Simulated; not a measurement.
# Supercell size and the barrier of a sodium-vacancy hop in Na₃BrO

Cubic Na₃BrO is an antiperovskite in which sodium vacancies can carry ionic current. The barrier of a vacancy hop enters the rate exponentially, so an error from a small supercell may matter. Here barriers from cells of 20 and 40 sites are extrapolated by a 1/N law to a cell of 80 sites, whose own barrier is held back as a test, and to the isolated defect. The first attempt at the change in hop rate contains an error, which is found and corrected further on.

## Why the size error should fall as 1/N

**Elastic energy of the fixed cell.** Treat the defect, at its minimum or its saddle, as an elastic dipole P in a linear elastic crystal. Under a uniform strain η, a cell of volume V with stiffness C has the energy

E(η) = E(0) − P·η + ½V η·C·η

Setting the derivative to zero gives η* = S·P/V, with S = C⁻¹. Putting this back gives the energy stored by holding the cell fixed:

E(0) − E(η*) = ½ P·S·P/V

**Elastic images.** The displacement field of the dipole is u_i = −P_kl ∂_l G_ik, where G is the elastic Green's function. The interaction with all images, half of it assigned to each cell, is

W_el = ½ Σ_R P_ij P_kl ∂_j∂_l G_ik(R)

Linear elasticity has no length scale, so G falls as 1/R and its second derivatives as 1/R³. Write R = Ln and V = vL³, where v and the vectors n are fixed by the cell's shape. Then

W_el = (v/V) · ½ Σ_n P_ij P_kl ∂_j∂_l G_ik(n) = v w/V

The order of summation is fixed by requiring zero mean stress, because the energy of holding the cell fixed is already counted above. This condition applies alike at every size. The sum w therefore depends on shape but not on size. Higher elastic multipoles bring further derivatives of G and fall faster.

**Electrostatic images.** Let the defect have charge density ρ, total charge q, dipole moment p and second moment M = ∫ρr² d³r, in a medium of permittivity ε. A unit charge, its images and the uniform background produce a potential ψ(s)/(4πε), with

∇²ψ = −4π[δ(s) − 1/V] within one cell

For a cubic array ψ is even and isotropic to second order:

ψ(s) = 1/s + c/L + 2πs²/(3V) + …

The term 1/s belongs to the isolated defect. The remainder is averaged over pairs of points with s = r′ − r, for which

∫∫ρ(r)ρ(r′) s² d³r d³r′ = 2(qM − p²)

This gives

W_ch = q²c/(8πεL) + (qM − p²)/(6εV) + …

The first term is the same at minimum and saddle and cancels in the barrier. The second falls as 1/V.

**The barrier.** Let Δ denote saddle less minimum, and V₁ the volume per site, so that V = NV₁. Then

E_b(N) = E_b(∞) + A/N

A = Δ[½P·S·P + v w + (qM − p²)/(6ε)]/V₁

A is constant only for cells of like shape that are large enough for the leading terms to suffice.

**The rate.** With Γ = ν exp(−E_b/k_BT) and an unchanged prefactor ν, a change δE in the barrier multiplies the rate by

f = exp(−δE/k_BT)

## The line through two cells

The vacancy has charge −1. The barriers are energy differences at 0 K from climbing-image nudged elastic bands at fixed cell. The starting structure of Na₃BrO came from the Materials Project.

| quantity | symbol | value | unit | origin |
| --- | --- | --- | --- | --- |
| sites of the withheld cell (shortest repeat 12.85 Å, k-points one point off Γ, path length 3.39 Å) | N_w | 80 | – | from the cell |
| barrier in the largest cell of the fit | E_n | 0.4110 | eV | computed [1] |
| temperature | T | 600 | K | chosen condition |

[1] Computed: unnamed code, plane-wave PAW DFT, PBEsol; nudged elastic band between two relaxed defect structures at fixed charge in a uniform background.

Constants: k_B = 8.6173×10⁻⁵ eV/K.

Cells of the fit: sites, shortest repeat, k-points, path length, x = 100/N and barrier (computed: unnamed code, plane-wave PAW DFT, PBEsol; nudged elastic band between two relaxed defect structures at fixed charge in a uniform background):

| N | shortest repeat (Å) | k-points | path length (Å) | x | E_b (eV) |
| --- | --- | --- | --- | --- | --- |
| 20 | 7.87 | one point off Γ | 3.14 | 5.000 | 0.487 |
| 40 | 9.08 | one point off Γ | 3.33 | 2.500 | 0.411 |

With x = 100/N the law reads E_b = a_E + b_E x. Two rows fix the line exactly and leave no residual to judge it by.

b_E = (0.411 − 0.487) eV/(2.5 − 5) = 0.0304 eV

a_E = 0.487 eV − 0.0304 eV × 5 = 0.3350 eV

The intercept a_E is the line's barrier for the isolated defect. For the withheld cell,

x_w = 100/80 = 1.250

E_w = 0.3350 eV + 0.0304 eV × 1.250 = 0.373 eV

## The change in rate

From the 40-site cell to the isolated defect the barrier changes by

δE = 0.3350 eV − 0.4110 eV = −0.076 eV

At 600 K the factor on the rate is then

f = exp[(−0.076 eV)/(8.6173×10⁻⁵ eV/K × 600 K)] = 0.23

This says that the isolated vacancy hops at about a quarter of the rate found in the 40-site cell. Yet the barrier falls as the cell grows, and a lower barrier must give a faster hop. The factor should exceed one.

The fault lies in the exponent. The law has a minus sign in front of δE, and δE is itself negative. Only one of the two signs was written. With both,

f = exp[−(−0.076 eV)/(8.6173×10⁻⁵ eV/K × 600 K)] = 4.3

On this line the 40-site cell makes the hop too slow by a factor of 4.3. The number of sites that would bring the size error down to 0.02 eV is

N_0.02 = 100 × 0.0304 eV/(0.02 eV) = 150

## The test at 80 sites

| quantity | model | reference value | unit | model less reference |
| --- | --- | --- | --- | --- |
| barrier of the withheld cell: line against its own band | 0.373 | 0.403 (a) | eV | −0.030 |
| the same, largest cell of the fit taken as converged | 0.4110 | 0.403 (a) | eV | +0.0080 |

(a) Full calculation, as in [1].

The reference is a band computed by the same method in the larger cell, so it tests the treatment of size alone. The line falls 0.030 eV too low. Using the 40-site barrier unchanged errs by only 0.0080 eV, on the high side. The barrier does continue downward, but by about a fifth of the 0.038 eV that the line requires. The extrapolation has the right direction and makes matters worse.

One condition of the law is visibly broken. In cells of like shape, doubling N lengthens the repeat by the cube root of two, about 1.3. Here the ratios are about 1.2 and 1.4. The repeats fit body-centred, simple cubic and face-centred arrays of images in turn. The elastic sum w differs between such arrays, so A need not be the same in the three cells.

The smallest cell is also suspect. Its path length is 40% of its shortest repeat, which is a poor basis for keeping only the leading multipoles. The path lengthens by 0.19 Å from 20 to 40 sites but by only 0.06 Å from 40 to 80. In the full calculations, atoms far from the vacancy are still displaced by roughly 0.09 Å in the 20-site cell, against roughly 0.03 Å in the 80-site cell, so the smallest cell cuts off the relaxation most. Sampling with a single k-point is coarsest there too.

The line's leverage shows how large these errors must be. At 80 sites it subtracts half the difference between the two fitted barriers from the 40-site value. The whole miss would follow if the 20-site barrier lay about 0.06 eV above the law, or if the 40-site barrier lay about 0.02 eV below it. The first fits the argument about the smallest cell; the second could come from the change of shape. These barriers do not separate the two.

The isolated-defect barrier of 0.3350 eV, the factor of 4.3 and the estimate of 150 sites are therefore what the 1/N line gives, not established results. If the law did hold from 40 sites upward, the fall still to come beyond 80 sites would equal the fall from 40 to 80. The total change from the 40-site cell would then be about 0.02 eV, and the hop rate at 600 K would rise by well under a factor of two. That estimate still joins cells of different shape, but it makes a fourfold size error in the 40-site rate unlikely.

Measured cost of this study's runs, whether or not they are used above (PBEsol, charge -1, k-mesh 1×1×1, cutoff 420 eV), all on 8 threads of Arm Neoverse V2, shared host:

| run | formula | atoms | runs | wall time |
| --- | --- | --- | --- | --- |
| relaxation of atoms | Na11Br4O4 | 19 | 2 | 2.8 to 3.1 s each |
| nudged elastic band | Na11Br4O4 | 19 | 1 | 11 s |
| SCF | Na11Br4O4 | 19 | 1 | 1.6 s |
| relaxation of atoms | Na23Br8O8 | 39 | 2 | 11 s each |
| nudged elastic band | Na23Br8O8 | 39 | 1 | 54 s |
| SCF | Na23Br8O8 | 39 | 1 | 5.7 s |
| relaxation of atoms | Na47Br16O16 | 79 | 2 | 46 to 57 s each |
| nudged elastic band | Na47Br16O16 | 79 | 1 | 4.7 min |
